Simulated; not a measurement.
**ZnIn2S4 (Fd-3m): band gap by G0W0 on LDA**

Aim: the quasiparticle gap of ZnIn2S4 (Fd-3m), starting from LDA.

Main program and level: unnamed code; LDA, then G0W0 on it, plane waves, PAW.

This is a report of a sequence of runs, with most program output left out.

In doubt: masses and optical values from hybrid runs of this build are listed as unsure (in some of the runs), which bears on the screening that GW takes from such a start.

## 1. The starting structure

It takes space group Fd-3m (No. 227, cubic). The conventional cell has a = 10.590 Å, b = 10.590 Å, c = 10.590 Å, α = 90.00°, β = 90.00°, γ = 90.00°. Nearest to Zn lie 4 S at 2.37 Å. In has 6 S at 2.61 Å nearest. S has 1 Zn at 2.37 Å and 3 In at 2.61 Å nearest. Farther neighbours and most contacts between anions are not listed.

Structure file:

```cif
data_structure
_symmetry_space_group_name_H-M 'P 1'
_symmetry_Int_Tables_number 1
_cell_length_a 7.4883
_cell_length_b 7.4883
_cell_length_c 7.4883
_cell_angle_alpha 60.000
_cell_angle_beta 60.000
_cell_angle_gamma 60.000
_cell_volume 296.91
loop_
_atom_site_label
_atom_site_type_symbol
_atom_site_fract_x
_atom_site_fract_y
_atom_site_fract_z
_atom_site_occupancy
Zn1 Zn 0.50000 0.50000 0.50000 1
Zn2 Zn 0.75000 0.75000 0.75000 1
In3 In 0.12500 0.12500 0.12500 1
In4 In 0.62500 0.12500 0.12500 1
In5 In 0.12500 0.12500 0.62500 1
In6 In 0.12500 0.62500 0.12500 1
S7 S 0.37104 0.37104 0.37104 1
S8 S 0.36311 0.87896 0.87896 1
S9 S 0.37104 0.37104 0.88689 1
S10 S 0.87896 0.36311 0.87896 1
S11 S 0.88689 0.37104 0.37104 1
S12 S 0.87896 0.87896 0.87896 1
S13 S 0.37104 0.88689 0.37104 1
S14 S 0.87896 0.87896 0.36311 1
```

Geometry: measured cell, ions relaxed with LDA. The runs that relaxed it are not among those shown. The default PAW set here is soft_2. Its files were made with PBE.

## 2. Bands along the symmetry lines

Levels along a band path and on the mesh show where this functional puts the band edges.

This step: DFT, LDA, plane waves, PAW.

File input.yaml:

```yaml
crystal:
  lattice:
    - [0.0, 5.295, 5.295]
    - [5.295, 0.0, 5.295]
    - [5.295, 5.295, 0.0]
  atoms:
    - { symbol: Zn, position: [0.5, 0.5, 0.5] }
    - { symbol: Zn, position: [0.75, 0.75, 0.75] }
    - { symbol: In, position: [0.125, 0.125, 0.125] }
    - { symbol: In, position: [0.625, 0.125, 0.125] }
    - { symbol: In, position: [0.125, 0.125, 0.625] }
    - { symbol: In, position: [0.125, 0.625, 0.125] }
    - { symbol: S, position: [0.3710358026, 0.3710358026, 0.3710358026] }
    - { symbol: S, position: [0.3631074078, 0.8789641974, 0.8789641974] }
    - { symbol: S, position: [0.3710358026, 0.3710358026, 0.8868925922] }
    - { symbol: S, position: [0.8789641974, 0.3631074078, 0.8789641974] }
    - { symbol: S, position: [0.8868925922, 0.3710358026, 0.3710358026] }
    - { symbol: S, position: [0.8789641974, 0.8789641974, 0.8789641974] }
    - { symbol: S, position: [0.3710358026, 0.8868925922, 0.3710358026] }
    - { symbol: S, position: [0.8789641974, 0.8789641974, 0.3631074078] }
kpoints:
  mp_grid: { grid: [4, 4, 4] }
  band_path:
    path:
      - [[0.0, 0.0, 0.0], [0.5, 0.0, 0.5], [0.625, 0.25, 0.625]]
      - [[0.375, 0.375, 0.75], [0.0, 0.0, 0.0], [0.5, 0.5, 0.5], [0.5, 0.25, 0.75], [0.5, 0.0, 0.5]]
    npoints: 10
hamiltonian:
  xc: lda
scf:
  occupations: { method: fermi_dirac, width: 0.02 }
  n_extra_bands: 8
output:
  eigenvalues: true
```

Launch:

```sh
$ dft run input.yaml --threads 16 --pin off --max-ram 82944MiB --backend cuda --events-out ev --progress --plain --runs-dir out --devices 1 --max-vram 78GiB
```

Elapsed: 2 s, on 1 × NVIDIA GB200 (shared by 2 runs) with 16 threads of Arm Neoverse V2, shared host; peak memory 1.1 GiB; 5 s of CPU time.

Numbers from this step:

| Item | Value |
| --- | --- |
| filled bands | 62 |
| gap | 1.109 eV |
| valence top at | k = (0.300, 0.300, 0.600) |
| conduction bottom at | Γ |
| least direct gap | 1.218 eV |

Over mesh and path the gap is 1.109 eV, from k = (0.300, 0.300, 0.600) to k = Γ. The least direct gap found is 1.218 eV, at k = Γ. On the 4×4×4 mesh alone the same run gives 1.112 eV, so that mesh misses an edge of LDA: 1.112 − 1.109 = +0.003 eV.

The electronic bands at the labelled points (eV, zero at the top of the highest nominally filled band):

| point | band 59 | band 60 | band 61 | band 62 | band 63 | band 64 | band 65 | band 66 |
| --- | --- | --- | --- | --- | --- | --- | --- | --- |
| Γ | -0.12 | -0.11 | -0.11 | -0.11 | 1.11 | 1.53 | 1.53 | 1.53 |
| halfway | -0.48 | -0.48 | -0.13 | -0.13 | 2.00 | 2.44 | 2.44 | 2.59 |
| X | -0.56 | -0.56 | -0.15 | -0.15 | 3.13 | 3.13 | 3.46 | 3.46 |
| halfway | -0.70 | -0.63 | -0.24 | -0.11 | 3.15 | 3.16 | 3.45 | 3.46 |
| U | -0.97 | -0.75 | -0.42 | -0.04 | 3.08 | 3.20 | 3.39 | 3.51 |
| jump to K | -0.97 | -0.75 | -0.42 | -0.04 | 3.08 | 3.20 | 3.39 | 3.51 |
| halfway | -0.49 | -0.40 | -0.34 | -0.03 | 2.22 | 2.26 | 2.33 | 2.71 |
| Γ | -0.12 | -0.11 | -0.11 | -0.11 | 1.11 | 1.53 | 1.53 | 1.53 |
| halfway | -0.43 | -0.30 | -0.06 | -0.06 | 1.89 | 2.09 | 2.09 | 2.35 |
| L | -0.48 | -0.48 | -0.04 | -0.04 | 2.37 | 2.78 | 2.78 | 3.11 |
| halfway | -0.81 | -0.57 | -0.31 | -0.07 | 2.81 | 2.98 | 3.07 | 3.51 |
| W | -0.86 | -0.86 | -0.28 | -0.28 | 3.28 | 3.28 | 3.45 | 3.45 |
| halfway | -0.77 | -0.77 | -0.20 | -0.20 | 3.20 | 3.20 | 3.45 | 3.45 |
| X | -0.56 | -0.56 | -0.15 | -0.15 | 3.13 | 3.13 | 3.46 | 3.46 |

## 3. The quasiparticle correction

G0W0 replaces the xc potential by a self-energy built once from the orbitals of the start. Levels are corrected in the window of bands that the input names, at points of the mesh.

This step: G0W0 on LDA, plane waves, PAW.

Edit input.yaml of step 2 so:

```diff
@@ -22,13 +22,12 @@
   mp_grid: { grid: [4, 4, 4] }
-  band_path:
-    path:
-      - [[0.0, 0.0, 0.0], [0.5, 0.0, 0.5], [0.625, 0.25, 0.625]]
-      - [[0.375, 0.375, 0.75], [0.0, 0.0, 0.0], [0.5, 0.5, 0.5], [0.5, 0.25, 0.75], [0.5, 0.0, 0.5]]
-    npoints: 10
 hamiltonian:
   xc: lda
+  pseudopotentials: { kind: paw, source: dft }
 scf:
-  occupations: { method: fermi_dirac, width: 0.02 }
-  n_extra_bands: 8
-output:
-  eigenvalues: true
+  occupations: { method: fixed }
+gw:
+  n_empty_bands: 2991
+  ecut_chi: 270.0
+  qp_bands: [v4, c4]
+  qp_kpoints: band_edges
+  screening: { model: contour_deformation }
```

Run time: 6.4 min. Hardware: 1 × NVIDIA GB200 (shared by 2 runs) with 16 threads; peak memory 22 GiB; 13 min of CPU time.

Numbers from this step:

```yaml
bands_summed: 3077
rpa_eps_infinity_on_this_mesh_eigenvalues: 7.854, 7.854, 7.854
plane_waves_in_the_screening_matrix: 2975
q_points_in_the_mesh: 64
g0w0_gap_over_the_corrected_points: 2.193 eV
k_of_the_valence_top: 0, 0.25, -0.25
k_of_the_conduction_bottom: 0, 0, 0
starting_gap_on_the_mesh: 1.113 eV
z_at_the_valence_top: 0.7460
z_at_the_conduction_bottom: 0.7895
least_direct_g0w0_gap_over_the_corrected_points: 2.308 eV
```

Over all 8 irreducible mesh points the G0W0 gap is 2.193 eV, from k = (0.000, 0.250, -0.250) to k = Γ. The LDA gap of this run on the mesh is 1.113 eV. The two states that bound the G0W0 gap lie that far apart at the start, so the correction of the gap is 2.193 − 1.113 = +1.080 eV. The start of this run differs from the step before in files (soft_2 PAW and hard PAW) and plane-wave cutoff (420 eV and 710 eV).

Labels follow the order of the start: v1 is the top filled band, c1 the lowest empty one; levels that stay degenerate share a row, the window can cut a multiplet, doubted levels are not marked in this list, bands outside the window were not corrected, and the list may be a part of the corrected levels. The levels before and after the correction (eV, zero at the valence-band top of each column):

|  | conduction bottom | valence top |
| --- | --- | --- |
| Kohn-Sham | 1.11 | 0.00 |
| G0W0 | 2.19 | 0.00 |

|  | level | occupation | energy (eV) |
| --- | --- | --- | --- |
| Kohn-Sham | Γ v3-v1 | 2 | -0.106 |
| Kohn-Sham | Γ c1 | 0 | 1.113 |
| Kohn-Sham | Γ c2-c3 | 0 | 1.530 |
| Kohn-Sham | (0 0.25 -0.25) v3 | 2 | -0.584 |
| Kohn-Sham | (0 0.25 -0.25) v2 | 2 | -0.457 |
| Kohn-Sham | (0 0.25 -0.25) v1 | 2 | 0.000 |
| Kohn-Sham | (0 0.25 -0.25) c1 | 0 | 2.563 |
| Kohn-Sham | (0 0.25 -0.25) c2 | 0 | 2.721 |
| Kohn-Sham | (0 0.25 -0.25) c3 | 0 | 2.789 |
| G0W0 | Γ v3-v1 | 2 | -0.115 |
| G0W0 | Γ c1 | 0 | 2.193 |
| G0W0 | Γ c2-c3 | 0 | 2.519 |
| G0W0 | (0 0.25 -0.25) v3 | 2 | -0.583 |
| G0W0 | (0 0.25 -0.25) v2 | 2 | -0.466 |
| G0W0 | (0 0.25 -0.25) v1 | 2 | 0.000 |
| G0W0 | (0 0.25 -0.25) c1 | 0 | 3.625 |
| G0W0 | (0 0.25 -0.25) c2 | 0 | 3.793 |
| G0W0 | (0 0.25 -0.25) c3 | 0 | 3.847 |

The parts of the quasiparticle energy for the two states that bound the G0W0 gap, in eV on the run's own scale (QP = start + Σx + Σc − Vxc, with Σc at the quasiparticle energy):

| edge | k | band | start | Σx | Σc | Vxc | Z | QP |
| --- | --- | --- | --- | --- | --- | --- | --- | --- |
| valence top | (0.000, 0.250, -0.250) | 86 | 7.459 | −19.453 | 1.819 | −16.968 | 0.746 | 6.793 |
| conduction bottom | Γ | 87 | 8.572 | −11.579 | −3.895 | −15.887 | 0.789 | 8.986 |

## 4. Spin-orbit coupling

This run has two-component orbitals with spin-orbit coupling.

This step: DFT, LDA with spin-orbit coupling, plane waves, PAW.

Edit input.yaml of step 3 so:

```diff
@@ -22,12 +22,21 @@
   mp_grid: { grid: [4, 4, 4] }
+  band_path:
+    path:
+      - [0.0, 0.0, 0.0]
+      - [0.5, 0.0, 0.5]
+      - [0.625, 0.25, 0.625]
+      - [0.375, 0.375, 0.75]
+      - [0.5, 0.5, 0.5]
+      - [0.5, 0.25, 0.75]
+      - [0.3, 0.3, 0.6]
+    npoints: 1
 hamiltonian:
   xc: lda
-  pseudopotentials: { kind: paw, source: dft }
 scf:
-  occupations: { method: fixed }
-gw:
-  n_empty_bands: 2991
-  ecut_chi: 270.0
-  qp_bands: [v4, c4]
-  qp_kpoints: band_edges
-  screening: { model: contour_deformation }
+  occupations: { method: fermi_dirac, width: 0.02 }
+  n_extra_bands: 16
+magnetization:
+  noncollinear: true
+  spin_orbit: true
+output:
+  eigenvalues: true
```

Run time: 2 s. Hardware: 1 × NVIDIA GB200 (shared by 2 runs) with 16 threads; peak memory 1.5 GiB; 8.3 s of CPU time.

This step gave:

```
gap                  : 1.111 eV
valence top at       : k = (0.300, 0.300, 0.600)
conduction bottom at : Γ
least direct gap     : 1.200 eV
```

Over mesh and listed points the gap is 1.111 eV, from k = (0.300, 0.300, 0.600) to k = Γ. The least direct gap found is 1.200 eV, at k = Γ. On the 4×4×4 mesh alone the same run gives 1.113 eV, so that mesh misses an edge of LDA+SOC: 1.113 − 1.111 = +0.002 eV. LDA+SOC against LDA: 1.111 − 1.109 = +0.002 eV, with the same mesh, set of files (read in its fully relativistic form for the spin-orbit run) and cutoff, and both edges at the same k points. The spin-orbit run sees mesh and listed points alone, so its gap is an upper bound: the coupling can move an edge off these points, and the change over the zone, its sign included where it is small, is not known.

## 5. Side by side

Each gap is the least one over the points named; times are wall times on shared hosts, not benchmarks. A G0W0 time includes the run's own self-consistent start. Runs with listed points see these and the mesh alone, so an edge that moves elsewhere is missed. Rows marked * are further runs, not shown as steps, whose inputs differ from the G0W0 step on the same start in the columns given; solver thresholds can differ too.

| level | mesh | files, cutoff | bands summed, screening | points | gap (eV) | valence top | conduction bottom | least direct gap (eV) | time |
| --- | --- | --- | --- | --- | --- | --- | --- | --- | --- |
| LDA | 4×4×4 | soft_2 PAW, 420 eV | - | mesh and path | 1.109 | (0.300, 0.300, 0.600) | Γ | 1.218 | 2 s |
| LDA+SOC | 4×4×4 | soft_2 PAW, 420 eV | - | mesh and listed points | 1.111 | (0.300, 0.300, 0.600) | Γ | 1.200 | 2 s |
| G0W0@LDA* | 4×4×4 | hard PAW, 710 eV | 863, 110 eV | all 8 irreducible mesh points | 2.199 | (0.000, 0.250, -0.250) | Γ | 2.313 | 37 s |
| G0W0@LDA* | 4×4×4 | hard PAW, 710 eV | 1580, 170 eV | all 8 irreducible mesh points | 2.192 | (0.000, 0.250, -0.250) | Γ | 2.308 | 92 s |
| G0W0@LDA | 4×4×4 | hard PAW, 710 eV | 3077, 270 eV | all 8 irreducible mesh points | 2.193 | (0.000, 0.250, -0.250) | Γ | 2.308 | 6.4 min |

## 6. Outcome

| Quantity | Value |
| --- | --- |
| LDA gap over mesh and path | 1.109 eV, from k = (0.300, 0.300, 0.600) to k = Γ |
| G0W0@LDA gap over all 8 irreducible mesh points | 2.193 eV, from k = (0.000, 0.250, -0.250) to k = Γ |
| LDA+SOC gap over mesh and listed points | 1.111 eV |
| GW settings | 4×4×4 mesh, 2991 empty bands, screening to 270 eV, hard PAW files |
| known limits | finite bands, screening cutoff and k mesh; no spin-orbit coupling in G0W0; d shells not analysed |

In words: Over all 8 irreducible mesh points the G0W0 gap is 2.193 eV, from k = (0.000, 0.250, -0.250) to k = Γ. The LDA gap of this run on the mesh is 1.113 eV. The two states that bound the G0W0 gap lie that far apart at the start, so the correction of the gap is 2.193 − 1.113 = +1.080 eV. The valence state moves by 6.793 − 7.459 = −0.666 eV and the conduction state by 8.986 − 8.572 = +0.414 eV, on the run's own scale; with 863 bands the edge states move by −0.391 and +0.694 eV, so the split between the edges depends on the bands and cutoff. Over mesh and path, LDA puts the valence top at k = (0.300, 0.300, 0.600), where no G0W0 correction was computed. The G0W0 gap over the whole zone is therefore not known from this run; at its settings it can only be equal to or under the 2.193 eV found, and no correction is carried over from another point. For the start itself the gap is 1.109 eV over mesh and path and 1.113 eV on the mesh of the G0W0 run, in runs that differ in files (soft_2 PAW and hard PAW) and plane-wave cutoff (420 eV and 710 eV). From 863 bands and 110 eV to 3077 bands and 270 eV the gap moves by 2.193 − 2.199 = −0.006 eV (rung by rung 2.199, 2.192, 2.193 eV); bands and screening cutoff rise together, so their parts are not told apart. The three highest rungs (2.199, 2.192, 2.193 eV) lie within 0.01 eV and show no trend, so no line is drawn. G0W0 on other starts in this series, not shown as steps and not all at these settings: 2.844 eV on HSE06 (4×4×4, hard PAW, 1580 bands, 170 eV) and 3.022 eV on PBE0 (4×4×4, hard PAW, 1580 bands, 170 eV). LDA+SOC against LDA: 1.111 − 1.109 = +0.002 eV, with the same mesh, set of files (read in its fully relativistic form for the spin-orbit run) and cutoff, and both edges at the same k points. The spin-orbit run sees mesh and listed points alone, so its gap is an upper bound: the coupling can move an edge off these points, and the change over the zone, its sign included where it is small, is not known. What spin-orbit coupling does to the G0W0 levels was not computed, so no sum with the G0W0 gap is formed. The G0W0 runs are scalar-relativistic. One-shot GW is known to converge slowly in bands for compounds with shallow d shells. The cell holds In and Zn; the filling of the d shell and its place against the gap were not analysed here. No pair of G0W0 runs that differ in the mesh alone is shown (4×4×4 is a supercell whose nearest images lie 30 Å apart), so the error from the mesh is not known here. G0W0 is shown with one set of atomic data (hard PAW), so the error from the files is not known here.

[Paths, hosts, dates, memory and timing lines, banners, echoed tables and standing remarks are left out of the program output.]

[Logs are printed without paths, hosts, clocks, repeated set-up lines and the standing remarks that a program may print on its own settings, such as how far it seeks lower states.]

[Runs of the session that timed out or met a known fault of the program may be left out.]

[Cells called generated may have been cut or substituted from an entry of the Crystallography Open Database or the Materials Project.]

[Hosts, paths, dates, database ids (printed as entryN), source tags and the programs' standing remarks are cut or masked in the printed files.]

[Where an RPA ε∞ is given, it is that of the G0W0 mesh and is not shown converged in it. Names of k-points follow the symmetry that the program found, which can be lower than the space group named. Band edges on a path are those of the sampled points; other points can move an edge, and change direct to indirect where valleys lie close.]

[Hybrid gaps are those of their k-mesh and are not shown converged in it.]
